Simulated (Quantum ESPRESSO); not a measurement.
## Aluminum: vibrational entropy S against temperature, fitted and tested on a withheld row

System: Aluminum, 1 Al in the cell, space group Fm-3m. Cell as run: a = 2.837, b = 2.837, c = 2.837 Å, angles 60.0, 60.0, 60.0°, 1 atoms. From the study “Aluminum (Fm-3m): electron-phonon coupling”.

Method: DFT PBEsol, scalar-relativistic, plane waves, PseudoDojo norm-conserving pseudopotentials (Quantum ESPRESSO 7.5). Settings shared by all rows: cutoff 40 Ry, 16×16×16 k-mesh, Marzari-Vanderbilt occupations, smearing width 0.02 Ry, 4×4×4 q-mesh, acoustic sum rule “crystal”, DOS mesh 19×19×19. These are harmonic frequencies at zero temperature: anharmonic shifts and linewidths and thermal expansion are left out.

Harmonic thermodynamic functions per atom, summed over the density of states scaled to three modes an atom; melting is ignored.

The table, with one value held back:

| temperature (K) | vibrational entropy S (J/mol-atom/K) |
| --- | --- |
| 0 | 0.00 |
| 50 | 1.00 |
| 100 | 6.07 |
| 200 | 17.57 |
| 300 | 26.32 |
| 400 | 32.99 |
| 500 | 38.32 |
| 600 | 42.74 |
| 700 | 46.50 |
| 800 | 49.78 |
| 900 | 52.68 |
| 1000 | ? |

Q: Choose a law, fit it, and give the withheld vibrational entropy S (temperature = 1000 K).

**Law.** At high temperature the harmonic entropy is S = 3R [ln(T/θ₀) + 1] + b/T², with kθ₀ the geometric mean of ħω, so S − 3R ln T is a straight line in 1/T² (3R = 24.943 J/(mol K), T in K). Only rows from 300 K up are used. In symbols, S − 3R ln T = c0 + c1 (10⁴/T²), with vibrational entropy S in J/mol-atom/K.

**Fit.** Least squares on 7 rows: the means are 0.0413953 for 10⁴/T² and -116.683 for S − 3R ln T; the sums about the means are Sxx = 0.00744136 and Sxy = 0.0784414. So c1 = Sxy/Sxx = 10.5413 and c0 = -116.683 − c1 × 0.0413953 = -117.119.

| temperature (K) | 10⁴/T² | S − 3R ln T | computed | fit | computed − fit |
| --- | --- | --- | --- | --- | --- |
| 300 | 0.11111 | -115.9517 | 26.32 | 26.324 | -0.004 |
| 400 | 0.0625 | -116.4575 | 32.99 | 32.987 | 0.003 |
| 500 | 0.04 | -116.6935 | 38.32 | 38.316 | 0.004 |
| 600 | 0.027778 | -116.8212 | 42.74 | 42.735 | 0.005 |
| 700 | 0.020408 | -116.9062 | 46.50 | 46.502 | -0.002 |
| 800 | 0.015625 | -116.9569 | 49.78 | 49.783 | -0.003 |
| 900 | 0.012346 | -116.9949 | 52.68 | 52.686 | -0.006 |

The intercept is 3R (1 − ln θ₀), so θ₀ = exp(1 − c0/3R) = 297 K, or 207 cm⁻¹.

**Prediction.** At temperature = 1000 K, 10⁴/T² = 0.01, the fit gives S − 3R ln T = -117.0136, so the law predicts 55.289 J/mol-atom/K. The computed value is 55.28 J/mol-atom/K, 0.009 below the prediction (under 0.1 % of it). The row lies beyond the fitted rows, so this is an extrapolation.

Measured cost of this study's runs, whether or not they are used above (PBEsol, Al, 1 atom, k-mesh 16×16×16, cutoff 40 Ry, q-mesh 4×4×4), on shared hosts:

| program | run | hardware | wall time |
| --- | --- | --- | --- |
| Quantum ESPRESSO's ph.x | phonons by linear response | 4 MPI ranks of Intel Xeon at 2.70GHz | 7.7 min |
| Quantum ESPRESSO's matdyn.x | phonon density of states, Eliashberg function | 1 thread of Intel Xeon at 2.70GHz | 19 s |

Each time is that of one step. Some steps read the files of earlier runs, which need not all be listed here.

[Hosts, paths, dates, database ids (printed as entryN), source tags and the programs' standing remarks are cut or masked in the printed files.]
